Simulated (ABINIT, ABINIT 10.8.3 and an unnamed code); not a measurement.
**Excitons of CdTe (F-43m) on ever denser meshes**

How far does the k mesh set the exciton binding of CdTe (F-43m)?

Calculated with ABINIT 10.8.3 and the unnamed code; PBE and many-body steps on it, plane waves.

Report form: the programs' logs are mostly left out.

### Step 1. The structure

The structure is cubic, space group F-43m (No. 216). The conventional cell has a = 6.480 Å, b = 6.480 Å, c = 6.480 Å, α = 90.00°, β = 90.00°, γ = 90.00°. Nearest to Cd lie 4 Te at 2.81 Å. Nearest to Te lie 4 Cd at 2.81 Å. Farther neighbours and most contacts between anions are not listed.

The cell and positions come from the Crystallography Open Database and are kept as given unless a step says otherwise. Spin-orbit coupling is left out unless a step names it.

### Step 2. Empty states on the mesh, 4×4×4 mesh, 167 bands

This step: ABINIT 10.8.3; DFT, PBE, plane waves, norm-conserving pseudopotentials.

The sums over transitions need many empty states on a uniform mesh; this step solves for them.

run.abi reads:

```
acell 3*1.0 Angstrom
rprim 
  0.000000000000 3.240000000000 3.240000000000
  3.240000000000 0.000000000000 3.240000000000
  3.240000000000 3.240000000000 0.000000000000
ntypat 2
znucl 48 52
natom 2
typat 1 2
xred 
  0.000000000000 0.000000000000 0.000000000000
  0.250000000000 0.250000000000 0.250000000000
pp_dirpath "pseudos"
pseudos "Cd.upf, Te.upf"
ecut 47
ngkpt 4 4 4
nshiftk 1
shiftk 0 0 0
kptopt 1
chksymbreak 0
iscf -2
irdden 1
istwfk *1
nband 167
nbdbuf 14
tolwfr 1e-09
nstep 60
prtvol 0
indata_prefix "in"
outdata_prefix "out"
tmpdata_prefix "tmp"
```

Run with:

```
OMP_NUM_THREADS=1 mpirun -n 8 abinit run.abi > log
```

Hardware: 8 MPI ranks of Arm Neoverse N1, shared host.

Numbers from this step:

```yaml
gap: 0.7704 eV
k_of_the_valence_top: 0, 0, 0
k_of_the_conduction_bottom: 0, 0, 0
least_direct_gap: 0.7704 eV
k_points_computed: 8
lowest_point_of_the_top_converged_band_above_the_valence_top: 79.6662 eV
```

On this mesh the gap is 0.770 eV.

The density comes from a self-consistent run that is not shown.

### Step 3. Screening, 4×4×4 mesh, 153 bands, screening to 149.7 eV

The RPA dielectric matrix is built and inverted for each q.

This step: RPA screening on PBE, plane waves, norm-conserving pseudopotentials.

Changes to run.abi since step 2:

```diff
@@ -20,10 +20,11 @@
 chksymbreak 0
-iscf -2
-irdden 1
 istwfk *1
-nband 167
-nbdbuf 14
-tolwfr 1e-09
-nstep 60
-prtvol 0
+occopt 1
+irdwfk 1
+optdriver 3
+nband 153
+ecuteps 5.5
+inclvkb 2
+awtr 1
+symchi 1
 indata_prefix "in"
```

Numbers from this step:

```
ε∞ with local fields, on this mesh, along the program's q direction : 25.83
the same without local fields                                       : 27.05
plasma frequency                                                    : 29.86 eV
plane waves in the screening matrix                                 : 283
```

Local fields lower ε∞ by 5 %.

### Step 4. Self-energy, 4×4×4 mesh, 153 bands, screening to 149.7 eV

The self-energy is evaluated for the states that the input lists, and the levels follow from it, in one-shot runs by the linearised quasiparticle equation.

This step: G0W0 on PBE, plane waves, norm-conserving pseudopotentials.

Changes to run.abi since step 3:

```diff
@@ -23,8 +23,15 @@
 irdwfk 1
-optdriver 3
+optdriver 4
 nband 153
+gwcalctyp 0
+ecutsigx 47
+symsigma 1
+nkptgw 1
+kptgw 
+  0.0000000000 0.0000000000 0.0000000000
+bdgw 
+  20 26
 ecuteps 5.5
-inclvkb 2
-awtr 1
-symchi 1
+irdscr 1
+ppmodel 1
 indata_prefix "in"
```

Numbers from this step:

```
G0W0 gap on the points computed              : 1.534 eV
starting gap on the mesh                     : 0.7704 eV
k of the valence top                         : 0, 0, 0
k of the conduction bottom                   : 0, 0, 0
least direct G0W0 gap on the computed points : 1.534 eV
```

The gap on the mesh goes from 0.77 eV to 1.53 eV, a correction of +0.76 eV.

The gap opens by 0.764 eV; the next steps shift the empty bands rigidly by 0.764 eV.

### Step 5. Excitons

Light makes an electron and a hole together. The Bethe-Salpeter equation adds their screened attraction and their exchange, in a window of bands around the gap.

This step: Bethe-Salpeter equation on PBE with a scissors shift, plane waves, norm-conserving pseudopotentials.

Changes to run.abi since step 4:

```diff
@@ -23,15 +23,17 @@
 irdwfk 1
-optdriver 4
-nband 153
-gwcalctyp 0
-ecutsigx 47
-symsigma 1
-nkptgw 1
-kptgw 
-  0.0000000000 0.0000000000 0.0000000000
-bdgw 
-  20 26
-ecuteps 5.5
+optdriver 99
+bs_calctype 1
+mbpt_sciss 0.764 eV
+bs_loband 20
+nband 26
+bs_exchange_term 1
+bs_coulomb_term 11
+bs_coupling 0
+bs_algorithm 1
+bs_freq_mesh 0 8 0.05 eV
+zcut 0.15 eV
+ecuteps 4
+ecutwfn 23.5
+inclvkb 2
 irdscr 1
-ppmodel 1
 indata_prefix "in"
```

This step gave:

```yaml
direct_gap_of_the_transition_levels: 1.534 eV
transitions_in_the_window: 768
first_strong_exciton_over_a_fiftieth_of_the_strongest_listed: 1.441 eV
lowest_state: 1.441 eV
binding_of_the_lowest_state_below_the_direct_gap: 0.09333 eV
coulomb_term_of_one_mesh_cell: 0.09698 eV
```

The binding is 0.96 times the screened Coulomb term of one mesh cell (0.10 eV), so it is not shown settled.

The lowest state lies at 1.441 eV, 0.093 eV under the direct gap.

Lines within 3 meV are set at the lowest of them, and the highest group, which the list may cut short, is left out. Lines of the exciton spectrum (strongest = 100):

```tsv
position (eV)	lines merged	oscillator strength, relative
1.441	3	100
3.006	1	25
3.015	2	46
3.071	1	0.0
3.076	2	0.2
3.096	2	0.1
```

Mean over the three Cartesian directions of q; broadening 0.15 eV; transition window only. Limits: finite bands, cutoff and mesh; no spin-orbit coupling; exciton not shown settled in the k mesh. ε₂ against photon energy; read off at these points:

```tsv
photon energy (eV)	BSE	no electron-hole interaction	Kohn-Sham, no shift
0.00	0	0	0
0.20	0.323	0.237	1.77
0.40	0.719	0.521	5.28
0.60	1.31	0.924	17.8
0.75	2.05	1.40	40.5
0.80	2.40	1.61	39.7
1.00	4.94	3.04	12.5
1.20	13.3	7.02	4.79
1.40	44.3	23.1	2.79
1.45	47.5	31.6	2.57
1.55	31.4	41.2	2.33
1.60	22.7	35.0	2.29
1.80	7.58	10.4	2.60
2.00	3.98	4.43	4.11
2.20	3.02	2.79	9.74
2.40	3.26	2.43	28.8
2.45	3.51	2.46	30.0
2.60	5.08	2.87	22.4
2.80	12.5	4.74	8.14
3.00	35.3	12.1	3.84
3.20	17.9	30.2	2.77
3.40	8.25	19.6	2.83
3.60	3.83	6.91	4.15
3.80	2.69	3.57	9.56
4.00	2.64	2.75	19.7
4.20	3.69	2.99	18.4
4.40	8.09	4.68	29.0
4.60	20.2	11.7	15.3
4.80	15.1	19.1	6.35
5.00	20.6	20.6	3.71
5.20	12.1	26.9	3.19
5.40	6.64	13.2	4.63
5.60	3.35	5.55	9.83
5.80	2.66	3.56	6.52
6.00	2.83	3.29	7.92
6.20	5.67	5.36	3.94
6.30	7.09	8.49	3.41
6.40	5.60	9.55	3.89
6.60	4.94	6.58	6.65
6.80	4.52	7.36	3.70
7.00	2.84	3.64	3.01
7.20	4.47	4.34	2.16
7.40	5.11	6.43	2.44
7.60	3.11	3.39	2.49
7.80	2.68	2.91	2.62
```

### Step 6. Triplet (no exchange term)

Changes to run.abi since step 5:

```diff
@@ -27,4 +27,4 @@
 bs_loband 20
-nband 26
-bs_exchange_term 1
+nband 24
+bs_exchange_term 0
 bs_coulomb_term 11
@@ -32,3 +32,3 @@
 bs_algorithm 1
-bs_freq_mesh 0 8 0.05 eV
+bs_freq_mesh 0 6 0.05 eV
 zcut 0.15 eV
```

Hardware: 8 MPI ranks.

The lowest triplet lies at 1.427 eV; without spin-orbit coupling triplets are dark, so no spectrum is read.

### Step 7. Beyond Tamm-Dancoff

Changes to run.abi since step 6:

```diff
@@ -28,5 +28,5 @@
 nband 24
-bs_exchange_term 0
+bs_exchange_term 1
 bs_coulomb_term 11
-bs_coupling 0
+bs_coupling 1
 bs_algorithm 1
```

Numbers from this step:

* direct gap of the transition levels: 1.534 eV
* transitions in the window: 384
* lowest state: 1.44 eV
* binding of the lowest state below the direct gap: 0.09400 eV
* Coulomb term of one mesh cell: 0.09698 eV

The binding is 0.97 times the screened Coulomb term of one mesh cell (0.10 eV), so it is not shown settled.

The lowest state lies at 1.440 eV, 0.094 eV under the direct gap.

### Step 8. Dielectric constant by perturbation theory

This step: unnamed code; DFT, PBE, linear response to an electric field, plane waves, PAW.

The response to a uniform field gives ε∞, a yardstick for the screening that GW builds on its mesh.

input.yaml reads:

```yaml
crystal:
  lattice:
    - [0.0, 3.24, 3.24]
    - [3.24, 0.0, 3.24]
    - [3.24, 3.24, 0.0]
  atoms:
    - { symbol: Cd, position: [0.0, 0.0, 0.0] }
    - { symbol: Te, position: [0.25, 0.25, 0.25] }
kpoints:
  mp_grid: { grid: [6, 6, 6] }
hamiltonian:
  xc: pbe
scf:
  occupations: { method: fixed }
dielectric: {}
```

Run with:

```
dft run input.yaml --threads 8 --pin off --max-ram 18432MiB --backend cpu --events-out ev --progress --plain --runs-dir out
```

Run time: 20 s. Hardware: 8 threads; peak memory 0.6 GiB; 2 min of CPU time.

The field response gives a mean ε∞ of 8.67, which the model screening below takes as its input.

### Step 9. Model screening

This step: ABINIT 10.8.3; Bethe-Salpeter equation on PBE with a scissors shift, plane waves, norm-conserving pseudopotentials.

Changes to run.abi since step 7:

```diff
@@ -27,8 +27,8 @@
 bs_loband 20
-nband 24
+nband 26
 bs_exchange_term 1
-bs_coulomb_term 11
-bs_coupling 1
-bs_algorithm 1
-bs_freq_mesh 0 6 0.05 eV
+bs_coulomb_term 21
+bs_coupling 0
+bs_algorithm 2
+bs_freq_mesh 0 8 0.05 eV
 zcut 0.15 eV
@@ -37,3 +37,6 @@
 inclvkb 2
-irdscr 1
+mdf_epsinf 8.67
+irdden 1
+bs_haydock_niter 300
+bs_haydock_tol -0.02 0
 indata_prefix "in"
```

Run with:

```
OMP_NUM_THREADS=1 mpirun -n 8 abinit run.abi > log
```

Numbers from this step:

```
direct gap of the transition levels : 1.534 eV
transitions in the window           : 768
Coulomb term of one mesh cell       : 0.2889 eV
```

### Step 10. Empty states on the mesh, 6×6×6 mesh, 36 bands

This step: DFT, PBE, plane waves, norm-conserving pseudopotentials.

run.abi reads:

```
acell 3*1.0 Angstrom
rprim 
  0.000000000000 3.240000000000 3.240000000000
  3.240000000000 0.000000000000 3.240000000000
  3.240000000000 3.240000000000 0.000000000000
ntypat 2
znucl 48 52
natom 2
typat 1 2
xred 
  0.000000000000 0.000000000000 0.000000000000
  0.250000000000 0.250000000000 0.250000000000
pp_dirpath "pseudos"
pseudos "Cd.upf, Te.upf"
ecut 47
ngkpt 6 6 6
nshiftk 1
shiftk 0.11 0.21 0.31
kptopt 3
chksymbreak 0
iscf -2
irdden 1
istwfk *1
nband 36
nbdbuf 4
tolwfr 1e-09
nstep 60
prtvol 0
indata_prefix "in"
outdata_prefix "out"
tmpdata_prefix "tmp"
```

This step gave:

| Property | Result |
| --- | --- |
| gap | 1.034 eV |
| k of the valence top | 0.0183, 0.035, 0.0517 |
| k of the conduction bottom | 0.0183, 0.035, 0.0517 |
| least direct gap | 1.034 eV |
| k points computed | 216 |
| lowest point of the top converged band, above the valence top | 10.46 eV |

On this mesh the gap is 1.034 eV.

### Step 11. Denser, shifted k mesh (6×6×6)

This step: Bethe-Salpeter equation on PBE with a scissors shift, plane waves, norm-conserving pseudopotentials.

Changes to run.abi since step 10:

```diff
@@ -20,10 +20,23 @@
 chksymbreak 0
-iscf -2
+istwfk *1
+occopt 1
+irdwfk 1
+optdriver 99
+bs_calctype 1
+mbpt_sciss 0.764 eV
+bs_loband 20
+nband 26
+bs_exchange_term 1
+bs_coulomb_term 21
+bs_coupling 0
+bs_algorithm 2
+bs_freq_mesh 0 8 0.05 eV
+zcut 0.15 eV
+ecuteps 3
+ecutwfn 23.5
+inclvkb 2
+mdf_epsinf 8.67
 irdden 1
-istwfk *1
-nband 36
-nbdbuf 4
-tolwfr 1e-09
-nstep 60
-prtvol 0
+bs_haydock_niter 300
+bs_haydock_tol -0.02 0
 indata_prefix "in"
```

This step gave:

| Quantity | Value |
| --- | --- |
| direct gap of the transition levels | 1.798 eV |
| transitions in the window | 2592 |
| Coulomb term of one mesh cell | 0.1926 eV |

The ε₂ has structure finer than the step of the table below, so its rows give means over 0.25 eV, whole bins alone (the curve runs from 0 to 7.95 eV). Peaks (eV: height): BSE 1.600: 4.55, 3.200: 12.3, 4.950: 12.6, 6.400: 7.18; no electron-hole interaction 1.800: 3.88, 3.450: 10.0, 5.250: 14.5; Kohn-Sham, no shift 1.050: 3.85, 2.700: 9.95, 4.450: 14.4.

Mean over the three Cartesian directions of q; broadening 0.15 eV; transition window only. Limits: finite bands, cutoff and mesh; no spin-orbit coupling; exciton not shown settled in the k mesh. Table of ε₂ by photon energy; means over each step:

```tsv
photon energy (eV)	BSE	no electron-hole interaction	Kohn-Sham, no shift
0.25	0.0583	0.0392	0.131
0.50	0.127	0.0835	0.344
0.75	0.225	0.141	0.995
1.00	0.404	0.230	3.09
1.25	0.904	0.409	2.15
1.50	3.03	0.992	1.32
1.75	3.31	3.06	2.32
2.00	1.81	2.30	4.09
2.25	2.48	1.36	5.55
2.50	5.19	2.24	7.62
2.75	7.11	4.05	9.13
3.00	9.36	5.48	5.94
3.25	11.3	7.46	6.13
3.50	7.11	9.25	7.87
3.75	6.63	6.07	9.02
4.00	8.62	6.05	9.87
4.25	9.32	7.80	11.3
4.50	9.62	8.97	13.7
4.75	10.4	9.85	10.0
5.00	11.8	11.2	7.87
5.25	7.83	13.8	7.67
5.50	5.89	10.2	8.01
5.75	5.57	7.93	8.80
6.00	5.69	7.67	7.74
6.25	6.57	7.98	6.25
6.50	6.81	8.79	5.49
6.75	5.61	7.84	4.84
7.00	4.84	6.32	4.36
7.25	4.52	5.53	3.42
7.50	4.44	4.87	2.75
7.75	3.88	4.40	2.13
```

### Step 12. Empty states on the mesh, 8×8×8 mesh, 36 bands

This step: DFT, PBE, plane waves, norm-conserving pseudopotentials.

run.abi reads:

```
acell 3*1.0 Angstrom
rprim 
  0.000000000000 3.240000000000 3.240000000000
  3.240000000000 0.000000000000 3.240000000000
  3.240000000000 3.240000000000 0.000000000000
ntypat 2
znucl 48 52
natom 2
typat 1 2
xred 
  0.000000000000 0.000000000000 0.000000000000
  0.250000000000 0.250000000000 0.250000000000
pp_dirpath "pseudos"
pseudos "Cd.upf, Te.upf"
ecut 47
ngkpt 8 8 8
nshiftk 1
shiftk 0.11 0.21 0.31
kptopt 3
chksymbreak 0
iscf -2
irdden 1
istwfk *1
nband 36
nbdbuf 4
tolwfr 1e-09
nstep 60
prtvol 0
indata_prefix "in"
outdata_prefix "out"
tmpdata_prefix "tmp"
```

Hardware: 8 MPI ranks.

Numbers from this step:

| Quantity | Value |
| --- | --- |
| gap | 0.9342 eV |
| k of the valence top | 0.0138, 0.0263, 0.0388 |
| k of the conduction bottom | 0.0138, 0.0263, 0.0388 |
| least direct gap | 0.9342 eV |
| k points computed | 512 |
| lowest point of the top converged band, above the valence top | 10.32 eV |

On this mesh the gap is 0.934 eV.

### Step 13. Denser, shifted k mesh (8×8×8)

This step: Bethe-Salpeter equation on PBE with a scissors shift, plane waves, norm-conserving pseudopotentials.

Changes to run.abi since step 12:

```diff
@@ -20,10 +20,23 @@
 chksymbreak 0
-iscf -2
+istwfk *1
+occopt 1
+irdwfk 1
+optdriver 99
+bs_calctype 1
+mbpt_sciss 0.764 eV
+bs_loband 20
+nband 26
+bs_exchange_term 1
+bs_coulomb_term 21
+bs_coupling 0
+bs_algorithm 2
+bs_freq_mesh 0 8 0.05 eV
+zcut 0.15 eV
+ecuteps 3
+ecutwfn 23.5
+inclvkb 2
+mdf_epsinf 8.67
 irdden 1
-istwfk *1
-nband 36
-nbdbuf 4
-tolwfr 1e-09
-nstep 60
-prtvol 0
+bs_haydock_niter 300
+bs_haydock_tol -0.02 0
 indata_prefix "in"
```

Numbers from this step:

```yaml
direct_gap_of_the_transition_levels: 1.698 eV
transitions_in_the_window: 6144
coulomb_term_of_one_mesh_cell: 0.1445 eV
```

Mean over the three Cartesian directions of q; broadening 0.15 eV; transition window only. Limits: finite bands, cutoff and mesh; no spin-orbit coupling; exciton not shown settled in the k mesh. Table of ε₂ by photon energy; read off at these points:

```tsv
photon energy (eV)	BSE	no electron-hole interaction	Kohn-Sham, no shift
0.00	0	0	0
0.20	0.0402	0.0281	0.0909
0.40	0.0843	0.0583	0.216
0.60	0.138	0.0937	0.469
0.80	0.213	0.139	1.31
1.00	0.336	0.206	2.26
1.20	0.604	0.325	1.24
1.40	1.49	0.614	1.30
1.55	2.93	1.26	2.20
1.60	2.91	1.67	2.46
1.80	1.70	2.10	2.93
2.00	1.71	1.20	3.55
2.20	3.36	1.49	3.58
2.40	4.09	2.60	5.97
2.60	4.89	3.10	8.19
2.80	5.11	3.51	6.76
3.00	8.84	3.86	6.63
3.20	11.1	6.44	8.07
3.40	8.20	8.27	8.06
3.60	8.03	6.58	7.53
3.80	9.33	6.90	6.90
4.00	8.43	8.19	7.74
4.20	7.37	8.04	11.4
4.40	6.98	7.38	15.1
4.60	8.54	6.92	12.2
4.80	12.7	8.19	9.80
4.90	14.1	9.89	9.52
5.00	13.2	12.3	9.37
5.20	8.64	15.1	8.24
5.40	7.01	11.6	7.72
5.60	6.52	9.66	8.34
5.80	5.60	9.24	8.43
6.00	5.45	8.05	7.22
6.20	6.30	7.82	6.02
6.40	6.98	8.40	5.81
6.60	6.00	8.24	5.41
6.80	4.93	6.93	4.63
7.00	4.86	5.98	3.84
7.20	4.73	5.77	3.57
7.40	4.38	5.28	3.14
7.60	3.88	4.48	2.46
7.80	3.66	3.76	2.02
```

### Step 14. Window without empty bands

Changes to run.abi since step 13:

```diff
@@ -15,6 +15,6 @@
 ecut 47
-ngkpt 8 8 8
+ngkpt 4 4 4
 nshiftk 1
-shiftk 0.11 0.21 0.31
-kptopt 3
+shiftk 0 0 0
+kptopt 1
 chksymbreak 0
@@ -27,16 +27,13 @@
 bs_loband 20
-nband 26
+nband 22
 bs_exchange_term 1
-bs_coulomb_term 21
+bs_coulomb_term 11
 bs_coupling 0
-bs_algorithm 2
-bs_freq_mesh 0 8 0.05 eV
+bs_algorithm 1
+bs_freq_mesh 0 5 0.05 eV
 zcut 0.15 eV
-ecuteps 3
+ecuteps 4
 ecutwfn 23.5
 inclvkb 2
-mdf_epsinf 8.67
-irdden 1
-bs_haydock_niter 300
-bs_haydock_tol -0.02 0
+irdscr 1
 indata_prefix "in"
```

The run stopped with an error.

The program's words: BSp%nbnds cannot be smaller than homo while BSp%nbnds = 22 and Dtset%nelect =    44.00

The fault put into this input: window without empty bands.

### Step 15. The runs together

```tsv
run	mesh	transitions	broadening (eV)	direct gap (eV)	lowest state (eV)	binding (eV)	mesh cell's term (eV)	tallest peak (eV)	height
excitons	4×4×4	768	0.15	1.534	1.441	0.093	0.097	1.45	47.5
triplet (no exchange term)	4×4×4	384	0.15	1.534	1.427	0.107	0.097	-	-
beyond Tamm-Dancoff	4×4×4	384	0.15	1.534	1.440	0.094	0.097	1.45	46.8
model screening	4×4×4	768	0.15	1.534	-	-	0.289	1.25	45.1
denser, shifted k mesh (6×6×6)	6×6×6	2592	0.15	1.798	-	-	0.193	4.95	12.6
denser, shifted k mesh (8×8×8)	8×8×8	6144	0.15	1.698	-	-	0.144	4.90	14.1
```

### Step 16. Outcome

```
excitons                       : lowest state 1.441 eV (not settled in the k mesh)
triplet (no exchange term)     : lowest state 1.427 eV (not settled in the k mesh)
beyond Tamm-Dancoff            : lowest state 1.440 eV (not settled in the k mesh)
model screening                : tallest peak 1.2 eV
denser, shifted k mesh (6×6×6) : tallest peak 5.0 eV
denser, shifted k mesh (8×8×8) : tallest peak 4.9 eV
```

On the 4×4×4 mesh the lowest exciton lies at 1.441 eV, 0.093 eV below the direct gap; one cell of the mesh carries a screened Coulomb term of 0.10 eV, so this binding is not shown settled. Triplet (no exchange term), against «excitons (4×4×4)»: the lowest state moves by −0.013 eV (keys changed: nband, bs_exchange_term and bs_freq_mesh). Triplets are dark. Beyond Tamm-Dancoff, against «excitons (4×4×4)»: the lowest state stays within 0.01 eV (keys changed: nband, bs_coupling and bs_freq_mesh). Model screening, against «excitons (4×4×4)»: the tallest peak goes from 1.45 eV to 1.25 eV (keys changed: bs_coulomb_term, bs_algorithm, irdscr, mdf_epsinf, irdden, bs_haydock_niter and bs_haydock_tol). Denser, shifted k mesh (6×6×6), against «model screening (4×4×4)»: the tallest peak goes from 1.25 eV to 4.95 eV (keys changed: ngkpt, shiftk, kptopt and ecuteps). Denser, shifted k mesh (8×8×8), against «denser, shifted k mesh (6×6×6)»: the tallest peak goes from 4.95 eV to 4.90 eV (keys changed: ngkpt). For «beyond Tamm-Dancoff» the program prints the energy to 0.01 eV alone, so further digits and smaller shifts mean nothing. A rigid shift treats all transitions alike. In the G0W0 table the openings from the upper filled bands to the empty bands at the same k run from +0.66 to +0.76 eV (median +0.66), where the shift is +0.76 eV, so peaks stand off by such differences. Lines within a few meV of each other can be one level split by numerical noise, or distinct levels. Screening is static and electronic alone, and only transitions inside the band window count. The many-body steps are scalar-relativistic: spin-orbit coupling is not in them.

[Paths, hosts, dates, memory and timing lines, banners, echoed tables and standing remarks are left out of the program output.]

[Logs are printed without paths, hosts, clocks, repeated set-up lines and the standing remarks that a program may print on its own settings, such as how far it seeks lower states.]

[Runs of the session that timed out or met a known fault of the program may be left out.]

[Hosts, paths, dates, database ids (printed as entryN), source tags and the programs' standing remarks are cut or masked in the printed files.]

[G0W0 gaps are taken among the corrected bands and points alone; a level outside them can change the order at an edge.]

[Where the unnamed code stands beside ABINIT at settings called matched, ABINIT's density can come from a denser mesh and the files from another edition; pairs whose starting gaps differed by over 0.03 eV were left out, so agreement reads better than it is.]
